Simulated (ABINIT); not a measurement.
Be3N2 (R3m), treated twice.

```xyz
5
Lattice="1.4198 0.8197 4.8662 -1.4198 0.8197 4.8662 0.0000 -1.6394 4.8662" Properties=species:S:1:pos:R:3 pbc="T T T"
Be    0.0000    0.0000   12.5403
Be    0.0000    0.0000    4.6379
Be    0.0000    0.0000    1.2965
N     0.0000    0.0000    2.9805
N     0.0000    0.0000   10.3422
```

The cell and positions are those that the Materials Project relaxed with its own functionals (PBE, PBE+U or r2SCAN), kept fixed.

The first (ABINIT, G0W0 on LDA, norm-conserving files, 6×6×6 mesh, 74 bands, screening to 130.6 eV, Godby-Needs plasmon pole) moved the gap on the mesh from 2.73 eV to 4.20 eV.

What gap does the second give (ABINIT, evGW on LDA, norm-conserving files, 6×6×6 mesh, 74 bands, screening to 130.6 eV, Godby-Needs plasmon pole, carried to self-consistency)?

4.75 eV, that is +0.55 eV from the first. Updating W too weakens the screening and widens the gap further.

In the updated screening the q = 0 part is built from Kohn-Sham bands under a rigid shift, the other q from the quasiparticle levels.

Wall times in the study that this comes from, which may hold more runs than are used here (ABINIT, LDA, Be3N2, 5 atoms, cutoff 38 Ha), all on 4 MPI ranks of Arm Neoverse V1, shared host:

| run | k-mesh | bands | screening cutoff | frequencies | runs | wall time |
| --- | --- | --- | --- | --- | --- | --- |
| SCF | 8×8×8 | – | – | – | 1 | 59 s |
| states at fixed density | 6×6×6 | 82 | – | – | 1 | 2.3 min |
| screening | 6×6×6 | 74 | 4.8 Ha | plasmon pole | 1 | 9.1 min |
| G0W0 self-energy | 6×6×6 | 74 | 4.8 Ha | plasmon pole | 1 | 27 s |
| screening, one cycle | 6×6×6 | 74 | 4.8 Ha | plasmon pole | 6 | 12 s to 9.6 min each |
| evGW self-energy, one cycle | 6×6×6 | 74 | 4.8 Ha | plasmon pole | 3 | 21 to 22 min each |

Each time is that of one step. Some steps read the files of earlier runs, which need not all be listed here.

[Paths, hosts, dates, memory and timing lines, banners, echoed tables and standing remarks are left out of the program output.]

[Logs are printed without paths, hosts, clocks, repeated set-up lines and the standing remarks that a program may print on its own settings, such as how far it seeks lower states.]

[Runs of the session that timed out or met a known fault of the program may be left out.]

[Hosts, paths, dates, database ids (printed as entryN), source tags and the programs' standing remarks are cut or masked in the printed files.]

[G0W0 gaps are taken among the corrected bands and points alone; a level outside them can change the order at an edge.]

[Where the unnamed code stands beside ABINIT at settings called matched, ABINIT's density can come from a denser mesh and the files from another edition; pairs whose starting gaps differed by over 0.03 eV were left out, so agreement reads better than it is.]
